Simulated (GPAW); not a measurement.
## Near-edge structure at the Sc L₃ edge of ScHO2 (R-3m)

Aim: the near-edge shape at the Sc L₃ edge of ScHO2 (R-3m), and what the core hole does to it.

Main program and level: GPAW 26.7.0; X-ray absorption from dipole matrix elements to empty bands, plane-wave PAW LDA.

## 1. Starting point

It takes space group R-3m (No. 166, trigonal). Conventional cell: a = 3.233 Å, b = 3.233 Å, c = 13.593 Å, α = 90.00°, β = 90.00°, γ = 120.00°. Nearest to Sc lie 6 O at 2.14 Å. Nearest to O lie 1 H at 1.22 Å and 3 Sc at 2.14 Å. Nearest to H lie 2 O at 1.22 Å. Farther neighbours and most contacts between anions are not listed.

## 2. Ground state of the crystal

A plain self-consistent run shows whether there is a gap, which decides the set-up of the core-hole run.

scf.py

```python
import numpy as np
from ase import Atoms
from ase.parallel import parprint, paropen
from gpaw import GPAW, PW, FermiDirac, Mixer, MixerDif, setup_paths
from gpaw.test import gen
setup_paths.insert(0, '.')
gen('Sc', name='nch2p', xcname='LDA', corehole=(2, 1, 0), write_xml=True)
from gpaw.mpi import world
world.barrier()

atoms = Atoms('ScO2H',
    cell=[[1.61658904, 0.93333812, 4.53092416],
     [-1.61658904, 0.93333812, 4.53092416],
     [0, -1.86667624, 4.53092416]],
    scaled_positions=[[0, 0, 0],
     [0.410299, 0.410299, 0.410299],
     [0.589701, 0.589701, 0.589701],
     [0.5, 0.5, 0.5]],
    pbc=True)
atoms.calc = calc = GPAW(legacy_gpaw=True, mode=PW(500, force_complex_dtype=True), xc='LDA', setups={0: 'nch2p'},
    kpts={'size': (9, 9, 9), 'gamma': True}, occupations=FermiDirac(0.05),
    charge=0, mixer=Mixer(0.1, 5, 50), maxiter=150,
    convergence={'density': 0.0001, 'eigenstates': 1e-6}, txt='scf.txt')
energy = atoms.get_potential_energy() + calc.get_reference_energy()
ef = calc.get_fermi_level()
out = dict(energy=energy, fermi=ef, forces=atoms.get_forces().tolist())
parprint(f'all-electron energy {energy:.4f} eV, Fermi level {ef:.4f} eV')
ev = np.array([[calc.get_eigenvalues(k, s) for k in range(len(calc.get_ibz_k_points()))] for s in range(calc.get_number_of_spins())])
out['homo'], out['lumo'], out['counts'] = ev[ev < ef].max(), ev[ev > ef].min(), sorted(set((ev < ef).sum((0, 2)).tolist()))
out['filled'] = (ev[:, 0] < ef).sum(1).tolist()
import json
with paropen('out.json', 'w') as f:
    json.dump(out, f)
```

Command:

```sh
$ OMP_NUM_THREADS=1 mpirun -n 4 gpaw python scf.py
```

Numbers of over 12 decimals in the logs are rounded to 6 here.

The log of the run:

```text
Input parameters:
  convergence: {density: 0.0001,
                eigenstates: 1e-06}
  kpts: {gamma: True,
         size: (9, 9, 9)}
  maxiter: 150
  mixer: {backend: pulay,
          beta: 0.1,
          method: separate,
          nmaxold: 5,
          weight: 50}
  mode: {ecut: 500.0,
         force_complex_dtype: True,
         name: pw}
  occupations: {fixmagmom: False,
                name: fermi-dirac,
                width: 0.05}
  setups: {0: nch2p}

Initialize ...

[... PAW data sets ...]

Reference energy: -24809.573307  # eV

Spin-paired calculation

[... convergence settings ...]
Symmetries present (total): 4
  [... symmetry matrices ...]

729 k-points: 9 x 9 x 9 Monkhorst-Pack grid
205 k-points in the irreducible part of the Brillouin zone
       k-points in crystal coordinates                weights
   0:     0.00000000    0.00000000    0.00000000          1/729
   1:     0.00000000    0.00000000    0.11111111          2/729
   2:     0.00000000    0.00000000    0.22222222          2/729
   3:     0.00000000    0.00000000    0.33333333          2/729
   4:     0.00000000    0.00000000    0.44444444          2/729
   5:     0.11111111   -0.11111111    0.00000000          2/729
   6:     0.11111111   -0.11111111    0.11111111          4/729
   7:     0.11111111   -0.11111111    0.22222222          4/729
   8:     0.11111111   -0.11111111    0.33333333          4/729
   9:     0.11111111   -0.11111111    0.44444444          4/729
          ...
 204:     0.44444444    0.44444444    0.44444444          2/729

Wave functions: Plane wave expansion
  Cutoff energy: 500.000 eV
  Number of coefficients (min, max): 1022, 1051
  Pulay-stress correction: 0.000000 eV/Ang^3 (de/decut=0.000000)
  Using FFTW library
  Wavefunction extrapolation:
    Improved wavefunction reuse through dual PAW basis

Occupation numbers: Fermi-Dirac:
  width: 0.0500  # eV

Eigensolver
   Davidson(niter=2)

Densities:
  Coarse grid: 27*27*27 grid
  Fine grid: 54*54*54 grid
  Total Charge: 0.000000

Density mixing:
  Method: separate
  Backend: pulay
  Linear mixing parameter: 0.1
  old densities: 5
  Width of damping distribution: 1.1
  Damping of long wavelength oscillations: 50

[... Hamiltonian set-up ...]
Number of atoms: 4
Number of atomic orbitals: 22
Number of bands in calculation: 19
Number of valence electrons: 24
Bands to converge: occupied

... initialized

Initializing position-dependent things.

Density initialized from atomic densities
Creating initial wave functions:
  19 bands from LCAO basis set

       O

       H

       O

       Sc

Atomic positions and initial magnetic moments

Positions:
   0 Sc     0.000000    0.000000    0.000000    ( 0.0000,  0.0000,  0.0000)
   1 O     -0.000000   -0.000000    5.577101    ( 0.0000,  0.0000,  0.0000)
   2 O      0.000000   -0.000000    8.015672    ( 0.0000,  0.0000,  0.0000)
   3 H      0.000000    0.000000    6.796386    ( 0.0000,  0.0000,  0.0000)

Unit cell:
           periodic     x           y           z      points  spacing
  1. axis:    yes    1.616589    0.933338    4.530924    27     0.1016
  2. axis:    yes   -1.616589    0.933338    4.530924    27     0.1016
  3. axis:    yes    0.000000   -1.866676    4.530924    27     0.1016

  Lengths:   4.900383   4.900383   4.900383
  Angles:   38.524240  38.524240  38.524240

Effective grid spacing dv^(1/3) = 0.1277

iter:   1   -33.408968
iter:   2   -31.912731   -0.25  -0.92
iter:   3   -30.509604   -0.24  -1.03
iter:   4   -30.619572   -1.01  -1.37
iter:   5   -30.528166   -1.35  -1.37
iter:   6   -30.477557   -1.43  -1.73
iter:   7   -30.462406   -1.93  -2.05
iter:   8   -30.460877   -2.78  -2.31
iter:   9   -30.459621c  -2.93  -2.68
iter:  10   -30.459861c  -3.79  -2.96
iter:  11   -30.459705c  -4.04  -3.05
iter:  12   -30.459705c  -4.32  -3.46
iter:  13   -30.459704c  -4.77  -3.56
iter:  14   -30.459704c  -5.30  -3.63
iter:  15   -30.459704c  -5.72  -3.77
iter:  16   -30.459704c  -6.22c -4.00
iter:  17   -30.459704c  -6.65c -4.16c

Converged after 17 iterations.

Dipole moment: (0.000000, -0.000000, -0.000000) |e|*Ang

Energy contributions relative to reference atoms: (reference = -24809.573307)

Kinetic:        +16.658526
Potential:      -20.439567
External:        +0.000000
XC:             -26.835064
Entropy (-ST):   -0.000000
Local:           +0.156402
SIC:             +0.000000
--------------------------
Free energy:    -30.459704
Extrapolated:   -30.459704

Showing only first 2 kpts
 Kpt  Band  Eigenvalues  Occupancy
  0    10      2.19612    2.00000
  0    11      2.60289    2.00000
  0    12      7.24277    0.00000
  0    13      7.45447    0.00000

  1    10      2.09600    2.00000
  1    11      2.66591    2.00000
  1    12      7.29565    0.00000
  1    13      7.51166    0.00000

Fermi level: 3.91793

Gap: 3.871 eV
Transition (v -> c):
  (s=0, k=5, n=11, [0.11, -0.11, 0.00]) -> (s=0, k=168, n=12, [0.44, 0.00, 0.44])
Direct/indirect transitions are different
Direct gap: 4.295 eV
Transition at: (s=0, k=6, n=11, [0.11, -0.11, 0.11])

Forces in eV/Ang:
  0 Sc    0.00000    0.00000    0.00000
  1 O     0.00000   -0.00000   -0.47524
  2 O     0.00000    0.00000    0.47524
  3 H     0.00000    0.00000    0.00000
Scalar-relativistic atomic LDA calculation for Sc (Scandium, Z=21)
Core hole in 2p state (2p occupation: 6.0)
600 radial gridpoints.
|------------------------------------------------|
|------------------------------------------------|
[... the atom generator's iteration count ...]

Energy contributions:
-------------------------
Kinetic:     +767.457608
XC:           -37.092069
Potential:  -1492.606323
-------------------------
Total:       -762.240784

state      eigenvalue         ekin         rmax
-----------------------------------------------
1s^2.0 :  -161.115533   213.479235        0.048
2s^2.0 :   -17.378234    36.310250        0.284
2p^6.0 :   -14.259882    35.282801        0.232
3s^2.0 :    -2.010394     7.346128        0.926
3p^6.0 :    -1.233599     6.170333        0.967
3d^1.0 :    -0.125875     2.904225        1.096
4s^2.0 :    -0.157729     0.781674        3.069
4p^0.0 :    -0.055869     0.428549        4.035
-----------------------------------------------
(units: Bohr and Hartree)

Generating PAW setup
Kinetic energy of the core from tauc = 714.815722
Cutoffs:
rc(s)=2.320
rc(p)=2.420
rc(d)=2.260
rc(vbar)=2.260
rc(comp)=2.320
rc(nct)=2.420

Kinetic energy of the core states: 711.275779
Charge: 0.0
Core electrons: 10.0
Valence electrons: 11.0
Pseudo-core charge: 0.000003
Shape function alpha=1.858
Pseudo-electron charge 5.370589
state    eigenvalue         norm
--------------------------------
3s(2) :    -2.010394     0.485647
4s(2) :    -0.157729     0.974367
3p(6) :    -1.233599     0.308068
4p(0) :    -0.055869     0.980668
3d(1) :    -0.125875     0.602148
*d    :     0.874125
--------------------------------

Diagonalizing with gridspacing h=0.050

state   all-electron     PAW
-------------------------------
3s:      -2.010394    -2.010857
3p:      -1.233599    -1.234662
3d:      -0.125875    -0.126424
*f:                    0.063053
-------------------------------
all-electron energy -24840.0330 eV, Fermi level 3.9179 eV
```

Run time: 39 s. Hardware: 4 MPI ranks of Intel Xeon 6975P-C (Granite Rapids), shared host; peak memory 0.22 GiB; 2.6 min of CPU time.

The mesh shows a gap of 3.87 eV, so the hole is first treated in a charged cell, without the excited electron.

## 3. Spectrum without a core hole, Sc atom 1

Without a hole the spectrum is the empty density of states of the right symmetry on the absorber, weighted by matrix elements. It needs only the small cell and serves as the baseline. The data set with a hole of occupation 0 only carries the core orbital.

The absorber has 6 O at 2.14 Å (distorted octahedral, site symmetry -3m).

xas.py

```python
import numpy as np
from ase import Atoms
from ase.parallel import parprint, paropen
from gpaw import GPAW, PW, FermiDirac, Mixer, MixerDif, setup_paths
from gpaw.test import gen
setup_paths.insert(0, '.')
gen('Sc', name='nch2p', xcname='LDA', corehole=(2, 1, 0), write_xml=True)
from gpaw.mpi import world
world.barrier()

atoms = Atoms('ScO2H',
    cell=[[1.61658904, 0.93333812, 4.53092416],
     [-1.61658904, 0.93333812, 4.53092416],
     [0, -1.86667624, 4.53092416]],
    scaled_positions=[[0, 0, 0],
     [0.410299, 0.410299, 0.410299],
     [0.589701, 0.589701, 0.589701],
     [0.5, 0.5, 0.5]],
    pbc=True)
atoms.calc = calc = GPAW(legacy_gpaw=True, mode=PW(500, force_complex_dtype=True), xc='LDA', setups={0: 'nch2p'},
    kpts={'size': (9, 9, 9), 'gamma': True}, occupations=FermiDirac(0.02),
    charge=0, mixer=Mixer(0.1, 5, 50), maxiter=150,
    convergence={'density': 0.0001, 'eigenstates': 1e-6}, txt='scf.txt')
energy = atoms.get_potential_energy() + calc.get_reference_energy()
ef = calc.get_fermi_level()
out = dict(energy=energy, fermi=ef, forces=atoms.get_forces().tolist())
parprint(f'all-electron energy {energy:.4f} eV, Fermi level {ef:.4f} eV')
ev = np.array([[calc.get_eigenvalues(k, s) for k in range(len(calc.get_ibz_k_points()))] for s in range(calc.get_number_of_spins())])
out['homo'], out['lumo'], out['counts'] = ev[ev < ef].max(), ev[ev > ef].min(), sorted(set((ev < ef).sum((0, 2)).tolist()))
out['filled'] = (ev[:, 0] < ef).sum(1).tolist()

from ase.units import Ha
from gpaw.xas import dipole_matrix_elements
nb = int(calc.get_number_of_electrons() / 2) + 33
top = nb
nscf = calc.fixed_density(kpts={'size': (8, 8, 8), 'gamma': True},
    convergence={'eigenstates': 1.0}, txt='nscf.txt')
nscf.diagonalize_full_hamiltonian(nbands=nb)
cell = atoms.cell.array
ops = [cell.T @ U.T @ np.linalg.inv(cell.T) for U in nscf.wfs.kd.symmetry.op_scc]
filled = [12]  # bands filled in the ground state, by spin
E = np.arange(-25, 34, 0.1)
fwhm = np.interp(E, [4, 25], [0.9, 3.5])
Y, X, zero, highest = 0, 0, 1e9, 1e9
for spin in range(nscf.get_number_of_spins()):
    wfs = nscf.wfs
    mine = wfs.bd.get_slice()  # this rank's bands
    A = dipole_matrix_elements(wfs.setups[0])
    eps = np.zeros((wfs.kd.nibzkpts, nb))
    d = np.zeros((3, A.shape[1], wfs.kd.nibzkpts, nb), complex)
    for kpt in wfs.kpt_u:
        if kpt.s == spin and 0 in kpt.P_ani:
            eps[kpt.k, mine] = kpt.eps_n * Ha
            d[:, :, kpt.k, mine] = (kpt.weight * wfs.nspins / 2) ** 0.5 * np.inner(A, kpt.P_ani[0])
    world.sum(eps)
    world.sum(d)
    T = np.einsum('amkn,bmkn->abkn', d, d.conj()).real
    T = sum(np.einsum('ai,ijkn,bj->abkn', R, T, R) for R in ops) / len(ops)
    empty = np.ones_like(eps, bool) & (np.arange(nb) >= filled[spin])
    zero, highest = min(zero, eps[empty].min()), min(highest, eps[:, top - 1].min())
    lines = [(eps, T, empty)] if spin == 0 else lines + [(eps, T, empty)]
for eps, T, empty in lines:
    f = np.einsum('aakn->akn', T).reshape(3, -1)
    x = eps.ravel() - zero
    w = np.interp(x, E, fwhm) / 2.35482
    g = np.exp(-0.5 * ((E[:, None] - x) / w) ** 2) / (w * (2 * np.pi) ** 0.5)
    Y = Y + (f * empty.ravel()) @ g.T
    X = X + (f * ~empty.ravel()) @ g.T
out.update(E=E.round(2).tolist(), xas=Y.tolist(), xes=X.tolist(), zero=zero, valid=highest - zero, nk=len(eps), nb=nb)
for i in range(0, len(E), 10):
    parprint(f'{E[i]:7.2f}', *(f'{v:10.3e}' for v in Y[:, i]))
import json
with paropen('out.json', 'w') as f:
    json.dump(out, f)
```

Command:

```sh
$ OMP_NUM_THREADS=1 mpirun -n 4 gpaw python xas.py
```

The log of the run:

```text
Input parameters:
  convergence: {density: 0.0001,
                eigenstates: 1e-06}
  kpts: {gamma: True,
         size: (9, 9, 9)}
  maxiter: 150
  mixer: {backend: pulay,
          beta: 0.1,
          method: separate,
          nmaxold: 5,
          weight: 50}
  mode: {ecut: 500.0,
         force_complex_dtype: True,
         name: pw}
  occupations: {fixmagmom: False,
                name: fermi-dirac,
[...]
*d    :     0.874125
--------------------------------

Diagonalizing with gridspacing h=0.050

state   all-electron     PAW
-------------------------------
3s:      -2.010394    -2.010857
3p:      -1.233599    -1.234662
3d:      -0.125875    -0.126424
*f:                    0.063053
-------------------------------
all-electron energy -24840.0330 eV, Fermi level 3.4179 eV
[...]
32.00  3.887e-04  3.887e-04  5.005e-04
  33.00  3.916e-04  3.916e-04  4.706e-04
[key lines of the parts left out:]
Converged after 17 iterations.
Dipole moment: (0.000000, -0.000000, -0.000000) |e|*Ang
Free energy:    -30.459704
Fermi level: 3.41793
```

The job ended after 1.9 min (4 MPI ranks; peak memory 0.38 GiB; 7.7 min of CPU time).

The Sc L₃ spectrum, Sc atom 1, no core hole (energy from the lowest empty level; intensity scaled to a mean of 1 over the first 20 eV; polarised curves are means over the symmetry-equivalent atoms):

| E (eV) | isotropic | ε ⊥ c | ε ∥ c |
| --- | --- | --- | --- |
| -2.00 | 0.00 | 0.00 | 0.00 |
| -1.25 | 0.00 | 0.00 | 0.00 |
| -0.50 | 0.12 | 0.10 | 0.15 |
| 0.25 | 1.89 | 1.62 | 2.42 |
| 1.00 | 4.15 | 3.84 | 4.77 |
| 1.75 | 4.82 | 5.14 | 4.18 |
| 2.50 | 1.61 | 1.78 | 1.25 |
| 3.25 | 4.05 | 4.15 | 3.83 |
| 4.00 | 3.60 | 3.74 | 3.31 |
| 4.75 | 0.43 | 0.45 | 0.41 |
| 5.50 | 0.34 | 0.33 | 0.35 |
| 6.25 | 0.26 | 0.25 | 0.27 |
| 7.00 | 0.21 | 0.19 | 0.25 |
| 7.75 | 0.24 | 0.21 | 0.32 |
| 8.50 | 0.23 | 0.19 | 0.30 |
| 9.25 | 0.27 | 0.24 | 0.35 |
| 10.00 | 0.36 | 0.35 | 0.38 |
| 10.75 | 0.40 | 0.40 | 0.38 |
| 11.50 | 0.38 | 0.36 | 0.43 |
| 12.25 | 0.39 | 0.35 | 0.47 |
| 13.00 | 0.37 | 0.35 | 0.42 |
| 13.75 | 0.30 | 0.29 | 0.30 |
| 14.50 | 0.24 | 0.24 | 0.23 |
| 15.25 | 0.24 | 0.24 | 0.23 |
| 16.00 | 0.28 | 0.28 | 0.28 |
| 16.75 | 0.32 | 0.31 | 0.35 |
| 17.50 | 0.36 | 0.34 | 0.40 |
| 18.25 | 0.37 | 0.36 | 0.41 |
| 19.00 | 0.39 | 0.38 | 0.40 |
| 19.75 | 0.39 | 0.40 | 0.38 |
| 20.50 | 0.39 | 0.41 | 0.36 |
| 21.25 | 0.38 | 0.40 | 0.33 |
| 22.00 | 0.36 | 0.38 | 0.30 |
| 22.75 | 0.33 | 0.36 | 0.28 |
| 23.50 | 0.32 | 0.35 | 0.28 |
| 24.25 | 0.32 | 0.34 | 0.29 |
| 25.00 | 0.32 | 0.33 | 0.31 |
| 25.75 | 0.33 | 0.33 | 0.33 |
| 26.50 | 0.34 | 0.34 | 0.35 |
| 27.25 | 0.35 | 0.34 | 0.37 |
| 28.00 | 0.35 | 0.34 | 0.38 |
| 28.75 | 0.36 | 0.34 | 0.39 |
| 29.50 | 0.38 | 0.36 | 0.42 |
| 30.25 | 0.41 | 0.38 | 0.46 |
| 31.00 | 0.44 | 0.40 | 0.51 |
| 31.75 | 0.45 | 0.41 | 0.53 |

Main maxima below 30 eV (height): 1.5 eV (5.15), 3.6 eV (5.25) and 10.8 eV (0.40). At an L edge the dipole rule selects empty d (and weakly s) states on the absorber, and the strong line at the onset measures the empty part of its d band. 2p–3d multiplets, which reshape such L edges, aren't in a one-electron spectrum.

The same matrix elements for filled bands give the Sc L₃ emission of Sc atom 1 (ground-state approximation; energy from the lowest empty level, largest value 1):

| E (eV) | emission |
| --- | --- |
| -24.00 | 0.00 |
| -23.25 | 0.00 |
| -22.50 | 0.00 |
| -21.75 | 0.00 |
| -21.00 | 0.02 |
| -20.25 | 0.03 |
| -19.50 | 0.03 |
| -18.75 | 0.01 |
| -18.00 | 0.00 |
| -17.25 | 0.00 |
| -16.50 | 0.00 |
| -15.75 | 0.00 |
| -15.00 | 0.00 |
| -14.25 | 0.00 |
| -13.50 | 0.00 |
| -12.75 | 0.00 |
| -12.00 | 0.00 |
| -11.25 | 0.00 |
| -10.50 | 0.01 |
| -9.75 | 0.07 |
| -9.00 | 0.14 |
| -8.25 | 0.02 |
| -7.50 | 0.08 |
| -6.75 | 0.50 |
| -6.00 | 1.00 |
| -5.25 | 0.63 |
| -4.50 | 0.30 |
| -3.75 | 0.03 |
| -3.00 | 0.00 |
| -2.25 | 0.00 |
| -1.50 | 0.00 |
| -0.75 | 0.00 |
| 0.00 | 0.00 |
| 0.75 | 0.00 |
| 1.50 | 0.00 |
| 2.25 | 0.00 |
| 3.00 | 0.00 |

Emission maxima: -9.2 eV (0.15) and -6.0 eV (1.00).

## 4. Reference energy of the supercell

The photon energy needs a difference of total energies, so the cell and mesh of the coming hole run are first run without a hole.

scf.py, as its differences from that of step 2:

```diff
@@ -10,13 +10,25 @@
 
-atoms = Atoms('ScO2H',
-    cell=[[1.61658904, 0.93333812, 4.53092416],
-     [-1.61658904, 0.93333812, 4.53092416],
-     [0, -1.86667624, 4.53092416]],
+atoms = Atoms('Sc4O8H4',
+    cell=[[0, -3.73335248, -4.53092416],
+     [-3.23317809, 1.86667624, -4.53092416],
+     [3.23317809, 1.86667624, -4.53092416]],
     scaled_positions=[[0, 0, 0],
+     [0.5, 0.5, 0],
+     [0.5, 0, 0.5],
+     [0, 0.5, 0.5],
+     [0.589701, 0.589701, 0.589701],
+     [0.089701, 0.089701, 0.589701],
+     [0.089701, 0.589701, 0.089701],
+     [0.589701, 0.089701, 0.089701],
      [0.410299, 0.410299, 0.410299],
-     [0.589701, 0.589701, 0.589701],
-     [0.5, 0.5, 0.5]],
+     [0.910299, 0.910299, 0.410299],
+     [0.910299, 0.410299, 0.910299],
+     [0.410299, 0.910299, 0.910299],
+     [0.5, 0.5, 0.5],
+     [0, 0, 0.5],
+     [0, 0.5, 0],
+     [0.5, 0, 0]],
     pbc=True)
 atoms.calc = calc = GPAW(legacy_gpaw=True, mode=PW(500, force_complex_dtype=True), xc='LDA', setups={0: 'nch2p'},
-    kpts={'size': (9, 9, 9), 'gamma': True}, occupations=FermiDirac(0.05),
+    kpts={'size': (4, 4, 4), 'gamma': True}, occupations=FermiDirac(0.02),
     charge=0, mixer=Mixer(0.1, 5, 50), maxiter=150,
```

Command:

```sh
$ OMP_NUM_THREADS=1 mpirun -n 4 gpaw python scf.py
```

The log of the run:

```text
Input parameters:
  convergence: {density: 0.0001,
                eigenstates: 1e-06}
  kpts: {gamma: True,
         size: (4, 4, 4)}
  maxiter: 150
  mixer: {backend: pulay,
          beta: 0.1,
          method: separate,
          nmaxold: 5,
          weight: 50}
  mode: {ecut: 500.0,
         force_complex_dtype: True,
         name: pw}
  occupations: {fixmagmom: False,
                name: fermi-dirac,
[...]
4s(2) :    -0.157729     0.974367
3p(6) :    -1.233599     0.308068
4p(0) :    -0.055869     0.980668
3d(1) :    -0.125875     0.602148
*d    :     0.874125
--------------------------------

Diagonalizing with gridspacing h=0.050

state   all-electron     PAW
-------------------------------
3s:      -2.010394    -2.010857
3p:      -1.233599    -1.234662
3d:      -0.125875    -0.126424
*f:                    0.063053
-------------------------------
all-electron energy -99360.1451 eV, Fermi level 3.7676 eV
[key lines of the parts left out:]
Converged after 24 iterations.
Dipole moment: (-0.000000, -0.000000, 0.000000) |e|*Ang
Free energy:   -121.851846
Fermi level: 3.76764
```

Elapsed: 35 s, on 4 MPI ranks; peak memory 0.32 GiB; 2.3 min of CPU time.

Reference energy: -99360.145 eV with the cores included.

(Part 1 of 3 ends here.)

[Banner, clock and machine lines of the logs are left out without a mark of their own.]

[Logs are printed without paths, hosts, clocks, repeated set-up lines and the standing remarks that a program may print on its own settings, such as how far it seeks lower states.]

[Hosts, paths, dates, database ids (printed as entryN), source tags and the programs' standing remarks are cut or masked in the printed files.]

[Lists of maxima count a maximum above −3 eV only where it reaches 4 % of the highest in the window and stands out from its surroundings by 2 % of it (1.5 % where it reaches 55 %); shoulders and weaker maxima are passed over, and of the rest the first, up to two pre-edge ones and the few strongest are named.]
